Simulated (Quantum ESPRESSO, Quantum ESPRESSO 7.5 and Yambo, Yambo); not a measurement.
## Excitons of RbCl (Pm-3m): kernels and approximations

Wanted: excitons and ε₂ of RbCl (Pm-3m), with cost.

Method: LDA and many-body steps on it, plane waves, in Quantum ESPRESSO 7.5 and Yambo 5.3.0.

## 1. The structure

The structure is cubic, space group Pm-3m (No. 221). Conventional cell: a = 3.936 Å, b = 3.936 Å, c = 3.936 Å, α = 90.00°, β = 90.00°, γ = 90.00°. Nearest to Rb lie 8 Cl at 3.41 Å. Nearest to Cl lie 8 Rb at 3.41 Å. Farther neighbours and most contacts between anions are not listed.

The cell and positions are those that the Materials Project relaxed with its own functionals (PBE, PBE+U or r2SCAN), kept fixed. This is not the form that RbCl usually takes at ambient conditions.

## 2. Empty states on the mesh, 4×4×4 mesh, 146 bands

This step: Quantum ESPRESSO 7.5; DFT, LDA, plane waves, norm-conserving pseudopotentials.

The sums over transitions need many empty states on a uniform mesh; this step solves for them.

pw.in reads:

```
&control
  calculation = 'nscf'
  prefix = 'x'
  outdir = 'o'
  pseudo_dir = 'pseudo'
/
&system
  ibrav = 0
  nat = 2
  ntyp = 2
  ecutwfc = 48.0
  nbnd = 146
  force_symmorphic = .true.
/
&electrons
  conv_thr = 1e-9
  electron_maxstep = 80
  diago_full_acc = .true.
  diago_thr_init = 5e-6
/
ATOMIC_SPECIES
  Rb 85.468 Rb.upf
  Cl 35.45 Cl.upf
CELL_PARAMETERS angstrom
  3.9359705100 0.0000000000 0.0000000000
  0.0000000000 3.9359705100 0.0000000000
  0.0000000000 0.0000000000 3.9359705100
ATOMIC_POSITIONS crystal
  Rb 0.0000000000 0.0000000000 0.0000000000
  Cl 0.5000000000 0.5000000000 0.5000000000
K_POINTS automatic
  4 4 4 0 0 0
```

Run with:

```console
> OMP_NUM_THREADS=1 mpirun -n 4 pw.x -nk 4 -in pw.in > pw.out
```

The program printed:

```text
Program PWSCF v.7.5 starts

     This program is part of the open-source Quantum ESPRESSO suite
     for quantum simulation of materials; please cite
         "P. Giannozzi et al., J. Phys.:Condens. Matter 21 395502 (2009);
         "P. Giannozzi et al., J. Phys.:Condens. Matter 29 465901 (2017);
         "P. Giannozzi et al., J. Chem. Phys. 152 154105 (2020);
     in publications or presentations arising from this work. More details at

     Atomic positions and unit cell read from directory:
     o/x.save/

     Message from routine setup:
[...]
k = 0.0000 0.0000-0.5000 (  2360 PWs)   bands (ev):

[...]
56.6075  57.4622  57.4622  58.2685  58.7561  59.8478  61.4881  63.8519
     [... 7 further rows ...]
    94.3299  94.4947  94.8438  94.8925  94.8925  95.0188  95.2473  95.2473
    95.5352  96.1175

          k = 0.0000 0.2500 0.2500 (  2318 PWs)   bands (ev):

     [... further k-points ...]

     highest occupied, lowest unoccupied level (ev):     2.4037    6.9272

     XML data file, pseudopotentials, collected wavefunctions

=------------------------------------------------------------------------------=
   JOB DONE.
=------------------------------------------------------------------------------=
```

Run time: 9.3 s. Hardware: 4 MPI ranks of Arm Neoverse V1, shared host; peak memory 0.34 GiB.

Numbers from this step:

```
gap                                                           : 4.524 eV
k of the valence top                                          : 0, -0.5, -0.5
k of the conduction bottom                                    : 0, 0, 0
least direct gap                                              : 4.620 eV
k points computed                                             : 10
lowest point of the top converged band, above the valence top : 93.0188 eV
```

On this mesh the gap is 4.524 eV.

The density comes from a self-consistent run that is not shown.

## 3. Conversion and set-up

This step: Yambo 5.3.0; conversion and set-up on LDA, plane waves, norm-conserving pseudopotentials.

The states are converted to the many-body program's format and the q mesh is built.

Run with:

```console
> (cd o/x.save; p2y > p2y.log; mv SAVE ../..); yambo > setup.log
```

The program printed:

```text
 Yambo, version 5.3.0

 [02] CORE Variables Setup
 =========================

  [02.01] Unit cells
  ==================

  Cell kind             :  CUB
  Atoms in the cell     :  Rb  Cl
  number of Rb atoms    :  1
  number of Cl atoms    :  1

  List of atomic masses
  Mass of Rb    :  85.46800
  Mass of Cl    :  35.45000

  List of atomic coordinates    : [cc]
  Rb1       :  0.000000  0.000000  0.000000  order 1
  Cl1       :  3.718953  3.718953  3.718953  order 2

  Alat factors          :  7.437906  7.437906  7.437906 [a.u.]
  Direct lattice volume :  411.4832 [a.u.]
[...]
IBZ Q-points                                      :  10
 BZ  Q-points                                      :   64

 K/Q-points units:
 rlu = crystal or reduced units; cc = cartesian coordinates; iku = interal k-units

 Q [ 1]         [rlu]:  0.000000  0.000000  0.000000
 Q [ 2]         [rlu]:  0.000000  0.000000  0.250000
 Q [ 3]         [rlu]:  0.000000  0.000000 -0.500000
[...]
Q [ 8]         [rlu]:  0.250000  0.250000 -0.500000
 Q [ 9]         [rlu]:  0.250000 -0.500000 -0.500000
 Q [10]         [rlu]: -0.500000 -0.500000 -0.500000

  [03.01] X indexes
  =================

   [03.01.01] Sigma indexes
   ========================

 [06] Game Over & Game summary
```

Hardware: 1 MPI rank.

## 4. Screening and self-energy, 4×4×4 mesh, 146 bands, screening to 163.3 eV

Now the one-shot GW correction: screening in the RPA, then the self-energy of the levels asked for.

This step: G0W0 on LDA, plane waves, norm-conserving pseudopotentials.

gw1.in reads:

```
HF_and_locXC
gw0
dyson
ppa
em1d
rim_cut
RandQpts= 1000000
RandGvec= 1 RL
EXXRLvcs= 48 Ry
VXCRLvcs= 192 Ry
Chimod= "HARTREE"
% BndsRnXp
 1 | 146 |
%
NGsBlkXp= 12 Ry
% LongDrXp
 1 | 1 | 1 |
%
% GbndRnge
 1 | 146 |
%
DysSolver= "n"
ExtendOut
PPAPntXp= 27.21138 eV
% QPkrange
 1 | 10 | 6 | 14 |
%
```

Run with:

```console
> OMP_NUM_THREADS=1 mpirun -n 4 yambo -F gw1.in -J gw1 -C gw1 > gw1.log
```

The program printed:

```text
 Yambo, version 5.3.0

 [02] CORE Variables Setup
 =========================

  [... cell, symmetries and grids as in the set-up ...]

  [02.05] Energies & Occupations
  ==============================

  [X] === General ===
  [X] Electronic Temperature                        :  0.000000  0.000000 [eV K]
  [X] Bosonic    Temperature                        :  0.000000  0.000000 [eV K]
  [X] Finite Temperature mode                       : no
  [X] El. density                                   :  0.26240E+24 [cm-3]
[...]
Sc/G damping                                     :  0.100000 ev
   Sc bands terminator                              : no
   Sx RL components                                 :  2373

   QP @ state[ 1 ] K range                          :   1  10
   QP @ state[ 1 ] b range                          :   6  14
   GF energies kind                                 : Slater exchange(X)+Perdew & Wang(C)
   GF WF`s kind                                     : Slater exchange(X)+Perdew & Wang(C)
   Xs energies kind                                 : Slater exchange(X)+Perdew & Wang(C)
   Xs WF`s kind                                     : Slater exchange(X)+Perdew & Wang(C)

 [11] Game Over & Game summary
```

Hardware: 4 MPI ranks.

This step gave:

```
G0W0 gap on the mesh                         : 7.619 eV
starting gap on the mesh                     : 4.524 eV
k of the valence top                         : 0, -0.5, -0.5
k of the conduction bottom                   : 0, 0, 0
least direct G0W0 gap on the computed points : 7.714 eV
```

The gap on the mesh goes from 4.52 eV to 7.62 eV, a correction of +3.10 eV.

The gap opens by 3.096 eV; the next steps shift the empty bands rigidly by 3.094 eV.

## 5. Excitons

Optical absorption needs the electron-hole interaction, solved here in a basis of vertical transitions on the mesh.

This step: Bethe-Salpeter equation on LDA with a scissors shift, plane waves, norm-conserving pseudopotentials.

bse3.in reads:

```
optics
bss
bse
em1s
dipoles
rim_cut
RandQpts= 1000000
RandGvec= 1 RL
Chimod= "HARTREE"
BSKmod= "SEX"
BSEmod= "resonant"
BSSmod= "d"
BSENGexx= 30 Ry
BSENGBlk= 6 Ry
% BSEQptR
 1 | 1 |
%
% BSEBands
 6 | 14 |
%
% BEnRange
 0 | 13 | eV
%
% BDmRange
 0.1 | 0.1 | eV
%
BEnSteps= 131
% BLongDir
 1 | 0 | 0 |
%
% BndsRnXs
 1 | 72 |
%
NGsBlkXs= 6 Ry
% LongDrXs
 1 | 1 | 1 |
%
% KfnQP_E
 3.094 | 1.0 | 1.0 |
%
WRbsWF
```

Run with:

```console
> OMP_NUM_THREADS=1 mpirun -n 4 yambo -F bse3.in -J bse3 -C bse3 > bse3.log
```

The program printed:

```text
 Yambo, version 5.3.0

 [02] CORE Variables Setup
 =========================

  [... cell, symmetries and grids as in the set-up ...]

  [02.05] Energies & Occupations
  ==============================

  [X] === General ===
  [X] Electronic Temperature                        :  0.000000  0.000000 [eV K]
  [X] Bosonic    Temperature                        :  0.000000  0.000000 [eV K]
  [X] Finite Temperature mode                       : no
  [X] El. density                                   :  0.26240E+24 [cm-3]
  [X] Fermi Level                                   :  2.403664 [eV]

  [X] === Gaps and Widths ===
  [X] Conduction Band Min                           :  4.523523 [eV]
  [X] Valence Band Max                              :  0.000000 [eV]
  [X] Filled Bands                                  :   8
  [X] Empty Bands                                   :    9  146
  [X] Direct Gap                                    :  4.620108 [eV]
  [X] Direct Gap localized at k                     :  1
  [X] Indirect Gap                                  :  4.523523 [eV]
  [X] Indirect Gap between kpts                     :   6   1
  [X] Last valence band width                       :  1.274459 [eV]
  [X] 1st conduction band width                     :  4.785689 [eV]

 [03] Transferred momenta grid and indexing
 ==========================================

 [BZ sampling] Q-grid is User defined and/or read from the database

 IBZ Q-points                                      :  10
 BZ  Q-points                                      :   64

 K/Q-points units:
 rlu = crystal or reduced units; cc = cartesian coordinates; iku = interal k-units

 Q [ 1]         [rlu]:  0.000000  0.000000  0.000000
 Q [ 2]         [rlu]:  0.000000  0.000000  0.250000
 Q [ 3]         [rlu]:  0.000000  0.000000 -0.500000
 Q [ 4]         [rlu]:  0.000000  0.250000  0.250000
 Q [ 5]         [rlu]:  0.000000  0.250000 -0.500000
 Q [ 6]         [rlu]:  0.000000 -0.500000 -0.500000
 Q [ 7]         [rlu]:  0.250000  0.250000  0.250000
 Q [ 8]         [rlu]:  0.250000  0.250000 -0.500000
 Q [ 9]         [rlu]:  0.250000 -0.500000 -0.500000
 Q [10]         [rlu]: -0.500000 -0.500000 -0.500000

  [03.01] X + BSE indexes
  =======================

   [03.01.01] Sigma indexes
   ========================

 [04] Coloumb potential Random Integration (RIM)
 ===============================================

  [04.01] RIM initialization
  ==========================

  * Diagonal components only detected *

  8 x (sBL volume)        :  0.075352 [a.u.]
  sBZ random points       :  1000000
  Points outside the sBZ  :   7992674
  RL volume               :  0.602820 [a.u.]
  Integrated volume       :  0.603372 [a.u.]

  [04.02] RIM integrals
  =====================

  Gamma point sphere radius             :  0.076615 [a.u.]
  Points outside the sphere             :   799758
  [Int_sBZ(q=0) 1/q^2]*(Vol_sBZ)^(-1/3) =:  7.677921
                                 should be <:  7.795600

  Summary of Coulomb integrals for non-metallic bands |Q|[au] RIM/Bare

  Q [1] 0.100000E-4 0.984904 * Q [2] 0.211188 1.050352
  Q [4] 0.298665 1.048056 * Q [7] 0.365788 1.034451
  Q [3] 0.422376 1.019613 * Q [5] 0.472231 1.017752
  Q [8] 0.517303 1.015471 * Q [6] 0.597330 1.012155
  Q [9] 0.633564 1.010963 * Q [10] 0.731577 1.008585

 [WARNING] [Xs] User bands 1-72 break level degeneracy

 [05] External/Internal QP corrections
 =====================================

 [QP_apply] Action to be applied: USER defined scissor

  [05.01]  QP corrections report
  ==============================

  [K+QP] === General ===
  [K+QP] Electronic Temperature                     :  0.000000  0.000000 [eV K]
  [K+QP] Bosonic    Temperature                     :  0.000000  0.000000 [eV K]
  [K+QP] Finite Temperature mode                    : no
  [K+QP] El. density                                :  0.26240E+24 [cm-3]
  [K+QP] Fermi Level                                :  0.000000 [eV]

  [K+QP] === Gaps and Widths ===
  [K+QP] Conduction Band Min                        :  7.617523 [eV]
  [K+QP] Valence Band Max                           :  0.000000 [eV]
  [K+QP] Filled Bands                               :   8
  [K+QP] Empty Bands                                :    9  146
  [K+QP] Direct Gap                                 :  7.714108 [eV]
  [K+QP] Direct Gap localized at k                  :  1
  [K+QP] Indirect Gap                               :  7.617523 [eV]
  [K+QP] Indirect Gap between kpts                  :   6   1
  [K+QP] Last valence band width                    :  1.274459 [eV]
  [K+QP] 1st conduction band width                  :  4.785689 [eV]

  [coarse-grid] Minimum Bare Gap        [ev]:  4.523523
  [coarse-grid] Minimum Gap Correction  [ev]:  3.094000

  Eqp @ K [ 1]
  -24.48479 -12.32794  -8.39288  -8.39288  -8.39288  -0.09658  -0.09658  -0.09658
    7.61752   9.02170   9.02170  13.92338  13.92338  13.92338  16.76989  16.76989
  Eqp @ K [ 2]
  -24.46620 -12.33985  -8.51570  -8.35602  -8.35602  -0.95487  -0.15351  -0.15351
    8.96578   9.51423  10.24591  13.62233  13.62233  14.31105  14.44489  16.51571
  Eqp @ K [ 3]
  -24.44746 -12.35724  -8.61672  -8.31848  -8.31848  -1.60752  -0.21397  -0.21397
   10.38363  10.90079  11.06030  12.58134  13.59972  13.59972  14.88989  15.15922
  Eqp @ K [ 4]
[...]
Eqp @ K [ 5]
[...]
Eqp @ K [ 6]
[...]
Eqp @ K [ 7]
[...]
Eqp @ K [ 8]
[...]
Eqp @ K [ 9]
  -24.39763 -12.06653  -8.80286  -8.80286  -8.50843  -1.06899  -1.06899  -0.70707
   10.29802  11.15142  11.80666  11.80666  13.78384  13.78384  16.30965  16.38620
   12.40321  12.40321  12.40321  12.62742  12.62742  12.62742  16.49476  16.49476

 [06] Dipoles
 ============

  [06.01] Setup: observables and procedures
  =========================================

  [WARNING] [r,Vnl^pseudo] included in position and velocity dipoles.

  [WARNING] In case H contains other non local terms, these are neglected

 [07] Static Dielectric Matrix
 =============================

 [WR./bse3//ndb.em1s]------------------------------------------------------------
  Brillouin Zone Q/K grids (IBZ/BZ)                :   10   64   10   64
  RL vectors                                       :  3071 [WF]
  Coulomb cutoff potential                         : none
  Electronic Temperature                           :  0.000000 [K]
  Bosonic    Temperature                           :  0.000000 [K]
  Static diel. fun.  energies                      : Slater exchange(X)+Perdew & Wang(C)
  wavefunctions                                    : Slater exchange(X)+Perdew & Wang(C)
  Global Gauge                                     : length
  X matrix size                                    :  123
  X band range                                     :    1   72
  X e/h energy range                               : -1.000000 -1.000000 [eV]
  X Time ordering                                  : T
  X Hxc Kernel                                     : HARTREE
  X Drude frequency                                :  0.000000  0.000000
  X poles                                          :  100.0000 [o/o]
  RL vectors in the sum                            :  3071
  [r,Vnl] included                                 : yes
  Field direction                                  :  0.577350E-5  0.577350E-5  0.577350E-5
  BZ energy Double Grid                            : no
  BZ energy DbGd points                            : 0
  BZ Q point size factor                           : -1.000000
  X Optical Averaged directions                    : none

 [08] Bethe Salpeter Equation driver
 ===================================

  [08.01] Bethe Salpeter Equation @q1
  ===================================

   [08.01.01] Transition pre-analysis @q1
   ======================================

   [08.01.02] Transition Groups build-up @q1
   =========================================

   [BSK] Transition groups (total):  20
   [BSK] Size (resonant):  1152
   [BSK]         (total):  1152
   [BSK] N. of matrices :  1

   [08.01.03] Loading Dipoles @q1
   ==============================

   [08.01.04] Independent Particles properties @q1
   ===============================================

   ==========================================================

   [BSE] Exchange components :  1213
   [BSE] Correlation components :   123   461

    [08.01.05.01] Screened interaction header I/O
    =============================================

    [08.01.05.02] Main kernel loop
    ==============================

    [08.01.05.03] Wave-Function Phases
    ==================================

    [BSE] WF phases found       :  39.74537 [o/o]

   [08.01.06] BSE solver(s) @q1
   ============================

   [08.01.07] Diago Solver @q1
   ===========================

 [11] Game Over & Game summary
```

Numbers from this step:

```yaml
transitions_in_the_window: 1152
direct_gap_of_the_transition_levels: 7.714 eV
lowest_state: 6.761 eV
first_strong_exciton_over_a_fiftieth_of_the_strongest_listed: 6.761 eV
binding_of_the_lowest_state_below_the_direct_gap: 0.9536 eV
coulomb_term_of_one_mesh_cell: 0.9933 eV
```

The binding is 0.96 times the screened Coulomb term of one mesh cell (0.99 eV), so it is not shown settled.

The lowest state lies at 6.761 eV, 0.954 eV under the direct gap.

Lines within 3 meV are set at the lowest of them, and the highest group, which the list may cut short, is left out. Lines of the exciton spectrum (strongest = 100):

```tsv
position (eV)	lines merged	strength, relative
6.761	3	41
7.845	3	100
7.945	3	0.0
8.107	6	3.1
8.189	3	0.0
8.206	3	0.0
```

The ε₂ has structure finer than the step of the table below, so its rows give means over 0.5 eV, whole bins alone (the curve runs from 0 to 13 eV). Peaks (eV: height): BSE 6.80: 4.33, 7.80: 9.97, 8.80: 5.64, 10.50: 4.18, 11.90: 4.07; no electron-hole interaction 7.70: 1.16, 9.10: 3.05, 9.70: 4.04, 10.50: 4.82, 11.40: 4.85, 11.70: 4.17, 12.80: 4.49.

Field along x; broadening 0.1 eV; transition window only. Limits: finite bands, cutoff and mesh; no spin-orbit coupling; coarse k mesh; exciton not shown settled in the k mesh. ε₂ against photon energy; means over each step:

```tsv
photon energy (eV)	BSE	no electron-hole interaction
0.5	0.00727	0.00472
1.0	0.00826	0.00522
1.5	0.00949	0.00580
2.0	0.0110	0.00649
2.5	0.0130	0.00731
3.0	0.0156	0.00831
3.5	0.0192	0.00954
4.0	0.0242	0.0111
4.5	0.0320	0.0131
5.0	0.0451	0.0157
5.5	0.0718	0.0195
6.0	0.154	0.0251
6.5	1.34	0.0350
7.0	1.63	0.0612
7.5	1.95	0.419
8.0	5.06	0.333
8.5	2.72	0.209
9.0	2.97	1.48
9.5	1.67	2.34
10.0	2.22	3.72
10.5	3.02	3.34
11.0	1.79	2.90
11.5	2.29	3.83
12.0	3.18	2.53
12.5	0.847	3.24
```

[end of part 1 of 3]

[Paths, hosts, dates, memory and timing lines, banners, echoed tables and standing remarks are left out of the program output.]

[Logs are printed without paths, hosts, clocks, repeated set-up lines and the standing remarks that a program may print on its own settings, such as how far it seeks lower states.]

[Runs of the session that timed out or met a known fault of the program may be left out.]

[Hosts, paths, dates, database ids (printed as entryN), source tags and the programs' standing remarks are cut or masked in the printed files.]
